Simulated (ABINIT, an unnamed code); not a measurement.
**A GW chain in ABINIT: K2PtC2 (P-3m1)**

Aim: the G0W0 gap of K2PtC2 (P-3m1) on LDA, step by step.

Program: ABINIT 10.8.3. Level of theory: LDA and many-body steps on it, plane waves. Results are calculated unless marked as measured.

This is a report of a sequence of runs, with most program output left out.

### Step 1. The structure

It takes space group P-3m1 (No. 164, trigonal). The conventional cell has a = 5.138 Å, b = 5.138 Å, c = 5.195 Å, α = 90.00°, β = 90.00°, γ = 120.00°. Nearest to K lie 6 C at 3.01 to 3.46 Å and 3 Pt at 3.30 Å. Pt has 4 C at 1.96 to 3.23 Å and 6 K at 3.30 Å nearest. Nearest to C lie 1 C at 1.27 Å and 2 Pt at 1.96 to 3.23 Å and 6 K at 3.01 to 3.46 Å. Farther neighbours are not listed.

Structure file:

```cif
data_structure
_symmetry_space_group_name_H-M 'P-3m1'
_symmetry_Int_Tables_number 164
_cell_length_a 5.1383
_cell_length_b 5.1383
_cell_length_c 5.1945
_cell_angle_alpha 90.000
_cell_angle_beta 90.000
_cell_angle_gamma 120.000
_cell_volume 118.77
loop_
_atom_site_label
_atom_site_type_symbol
_atom_site_symmetry_multiplicity
_atom_site_Wyckoff_symbol
_atom_site_fract_x
_atom_site_fract_y
_atom_site_fract_z
_atom_site_occupancy
K1 K 2 d 0.33333 0.66667 0.77824 1
Pt1 Pt 1 b 0.00000 0.00000 0.50000 1
C1 C 2 c 0.00000 0.00000 0.87789 1
```

The cell and positions are those that the Materials Project relaxed with its own functionals (PBE, PBE+U or r2SCAN), kept fixed. Spin-orbit coupling is left out unless a step names it.

### Step 2. Ground state

This step: ABINIT 10.8.3; DFT, LDA, plane waves, norm-conserving pseudopotentials.

The ground-state density comes first.

run.abi reads:

```
acell 3*1.0 Angstrom
rprim 
  5.138339320813 -0.000000000003 0.000000000000
  -2.569169660404 4.449932385090 0.000000000000
  0.000000000000 0.000000000000 5.194543300000
ntypat 3
znucl 19 78 6
natom 5
typat 1 1 2 3 3
xred 
  0.333333333333 0.666666666667 0.778237730000
  0.666666666667 0.333333333333 0.221762270000
  0.000000000000 0.000000000000 0.500000000000
  0.000000000000 0.000000000000 0.877886530000
  0.000000000000 0.000000000000 0.122113470000
pp_dirpath "pseudos"
pseudos "K.upf, Pt.upf, C.upf"
ecut 37
ngkpt 6 6 4
nshiftk 1
shiftk 0 0 0
kptopt 1
chksymbreak 0
nband 28
occopt 1
tolvrs 1e-10
nstep 60
prtwf 0
optforces 0
optstress 0
indata_prefix "in"
outdata_prefix "out"
tmpdata_prefix "tmp"
```

On the command line:

```
$ OMP_NUM_THREADS=1 mpirun -n 4 abinit run.abi > log
```

The job ended after 69 s (4 MPI ranks of Arm Neoverse V2, shared host; peak memory 0.46 GiB; 4.6 min of CPU time).

This step gave:

```
total energy               : -5512.9085 eV
gap                        : 0.8231 eV
k of the valence top       : 0, 0, 0.5
k of the conduction bottom : 0.5, 0, 0.5
least direct gap           : 0.8615 eV
```

The gap is indirect, with the least direct gap 0.04 eV higher.

### Step 3. Empty states on the mesh, 3×3×2 mesh, 88 bands

The sums over transitions need many empty states on a uniform mesh; this step solves for them.

run.abi: that of step 2 with these lines changed.

```diff
@@ -18,3 +18,3 @@
 ecut 37
-ngkpt 6 6 4
+ngkpt 3 3 2
 nshiftk 1
@@ -23,9 +23,10 @@
 chksymbreak 0
-nband 28
-occopt 1
-tolvrs 1e-10
+iscf -2
+irdden 1
+istwfk *1
+nband 88
+nbdbuf 8
+tolwfr 1e-09
 nstep 60
-prtwf 0
-optforces 0
-optstress 0
+prtvol 0
 indata_prefix "in"
```

Run time: 43 s. Hardware: 4 MPI ranks; peak memory 0.38 GiB.

This step gave:

```
gap                                                           : 1.142 eV
k of the valence top                                          : 0, 0, 0.5
k of the conduction bottom                                    : 0.3333, 0, 0.5
least direct gap                                              : 1.171 eV
k points computed                                             : 6
lowest point of the top converged band, above the valence top : 28.53 eV
```

On this mesh the gap is 1.142 eV. The earlier step found 0.823 eV, so this mesh misses an edge.

### Step 4. Screening, 3×3×2 mesh, 80 bands, screening to 98 eV

The RPA dielectric matrix is built and inverted for each q.

This step: RPA screening on LDA, plane waves, norm-conserving pseudopotentials.

run.abi: that of step 3 with these lines changed.

```diff
@@ -23,10 +23,11 @@
 chksymbreak 0
-iscf -2
-irdden 1
 istwfk *1
-nband 88
-nbdbuf 8
-tolwfr 1e-09
-nstep 60
-prtvol 0
+occopt 1
+irdwfk 1
+optdriver 3
+nband 80
+ecuteps 3.6
+inclvkb 2
+awtr 1
+symchi 1
 indata_prefix "in"
```

Run time: 27 s. Hardware: 4 MPI ranks; peak memory 1.2 GiB; 1.8 min of CPU time.

This step gave:

* ε∞ with local fields, on this mesh, along the program's q direction: 28.71
* the same without local fields: 35.67
* plasma frequency: 22.60 eV
* plane waves in the screening matrix: 255

Local fields lower ε∞ by 20 %. On a Γ-centred mesh this coarse the value itself is usually too large, while a short band sum pulls it down.

### Step 5. Self-energy, 3×3×2 mesh, 80 bands, screening to 98 eV

The self-energy is evaluated for the states that the input lists, and the levels follow from it, in one-shot runs by the linearised quasiparticle equation.

This step: G0W0 on LDA, plane waves, norm-conserving pseudopotentials.

run.abi: that of step 4 with these lines changed.

```diff
@@ -26,8 +26,19 @@
 irdwfk 1
-optdriver 3
+optdriver 4
 nband 80
+gwcalctyp 0
+ecutsigx 37
+symsigma 1
+nkptgw 3
+kptgw 
+  0.0000000000 0.0000000000 0.5000000000
+  0.3333333333 0.0000000000 0.5000000000
+  0.0000000000 0.0000000000 0.0000000000
+bdgw 
+  21 24
+  21 24
+  21 24
 ecuteps 3.6
-inclvkb 2
-awtr 1
-symchi 1
+irdscr 1
+ppmodel 1
 indata_prefix "in"
```

The job ended after 9.4 s (4 MPI ranks; peak memory 0.85 GiB).

Numbers from this step:

```yaml
g0w0_gap_on_the_points_computed: 1.879 eV
starting_gap_on_the_mesh: 1.142 eV
k_of_the_valence_top: 0, 0, 0.5
k_of_the_conduction_bottom: 0.3333, 0, 0.5
z_at_the_valence_top: 0.77
z_at_the_conduction_bottom: 0.807
least_direct_g0w0_gap_on_the_computed_points: 1.916 eV
```

The gap on the mesh goes from 1.14 eV to 1.88 eV, a correction of +0.74 eV. The start differs from the 0.82 eV found before because the two sample other k points.

Limits: finite bands, cutoff and mesh; no spin polarisation; d states lean on the start; no spin-orbit coupling; coarse k mesh. v1 is the top filled band, c1 the lowest empty one. Levels before and after the correction, in eV, zero at the valence-band top of each column:

```tsv
	conduction bottom	valence top
Kohn-Sham	1.14	0.00
G0W0	1.88	0.00
```

```tsv
	level	energy (eV)
Kohn-Sham	(0 0 0.5) v2-v1	0.000
Kohn-Sham	(0 0 0.5) c1-c2	2.019
Kohn-Sham	(0.333 0 0.5) v2	-0.051
Kohn-Sham	(0.333 0 0.5) v1	-0.029
Kohn-Sham	(0.333 0 0.5) c1	1.142
Kohn-Sham	(0.333 0 0.5) c2	2.161
G0W0	(0 0 0.5) v2-v1	0.000
G0W0	(0 0 0.5) c1-c2	3.127
G0W0	(0.333 0 0.5) v2	-0.062
G0W0	(0.333 0 0.5) v1	-0.037
G0W0	(0.333 0 0.5) c1	1.879
G0W0	(0.333 0 0.5) c2	3.211
```

### Step 6. Where the time went

Times are wall times on 4 MPI ranks of Arm Neoverse V2, shared host, good to a factor of about two.

```tsv
step	time	share	memory (GiB)
ground state	69 s	47 %	0.46
empty states on the mesh	43 s	29 %	0.38
screening	27 s	18 %	1.2
self-energy	9.4 s	6 %	0.85
```

### Step 7. Results

```yaml
lda_gap: 0.82 eV, indirect (only 38 meV under the direct gap)
g0w0_gap_on_the_mesh: 1.88 eV
g0w0_gap_over_the_zone_rigid_shift: 1.56 eV
gw_settings: 3×3×2 mesh, 80 bands, screening to 98 eV, Godby-Needs plasmon pole
known_limits: not at the basis limit; mesh may overstate the screening; no spin polarisation; d states lean on the start; no spin-orbit coupling; coarse k mesh
```

**Reading.** G0W0 moves the gap on the mesh from 1.14 eV to 1.88 eV (+0.74 eV), with Z of 0.77 and 0.81 at the edges. The mesh misses the band edges by 0.32 eV in all; a rigid shift gives 1.56 eV for the zone. Local fields lower the RPA ε∞ on this mesh from 35.67 to 28.71; a Γ-centred mesh this coarse tends to raise both, most where the direct gap is narrow, while a short band sum lowers them. Only 3 of the mesh's irreducible points were corrected, so a valley elsewhere could overtake. The dearest step here is «ground state». Bands and cutoff are finite, so the gap is not at the basis limit. The miss can reach some tenths of an eV and take either sign; the mesh is an error of its own. In the G0W0 run levels were corrected at 3 k points alone, so a gap called «on the mesh» is the least over those, and an edge elsewhere would be missed. A denser mesh or path gives a starting gap of 0.82 eV: the GW mesh misses a band edge, so its gaps are not the fundamental one. The 3×3×2 mesh is coarse for this cell, which bears on the long-range parts of exchange and screening. The RPA ε∞ on this mesh reaches over 25; with a narrow direct gap a coarse mesh can overstate it, and the correction is then too small. The runs have no spin polarisation. For a closed low-spin shell that is the natural state; where a d or f shell is open it is a constraint, and the gap is then not the crystal's own. With d states at the gap, one-shot GW leans hard on its start. The many-body steps are scalar-relativistic: spin-orbit coupling is not in them.

[Paths, hosts, dates, memory and timing lines, banners, echoed tables and standing remarks are left out of the program output.]

[Logs are printed without paths, hosts, clocks, repeated set-up lines and the standing remarks that a program may print on its own settings, such as how far it seeks lower states.]

[Runs of the session that timed out or met a known fault of the program may be left out.]

[Hosts, paths, dates, database ids (printed as entryN), source tags and the programs' standing remarks are cut or masked in the printed files.]

[G0W0 gaps are taken among the corrected bands and points alone; a level outside them can change the order at an edge.]

[Where the unnamed code stands beside ABINIT at settings called matched, ABINIT's density can come from a denser mesh and the files from another edition; pairs whose starting gaps differed by over 0.03 eV were left out, so agreement reads better than it is.]
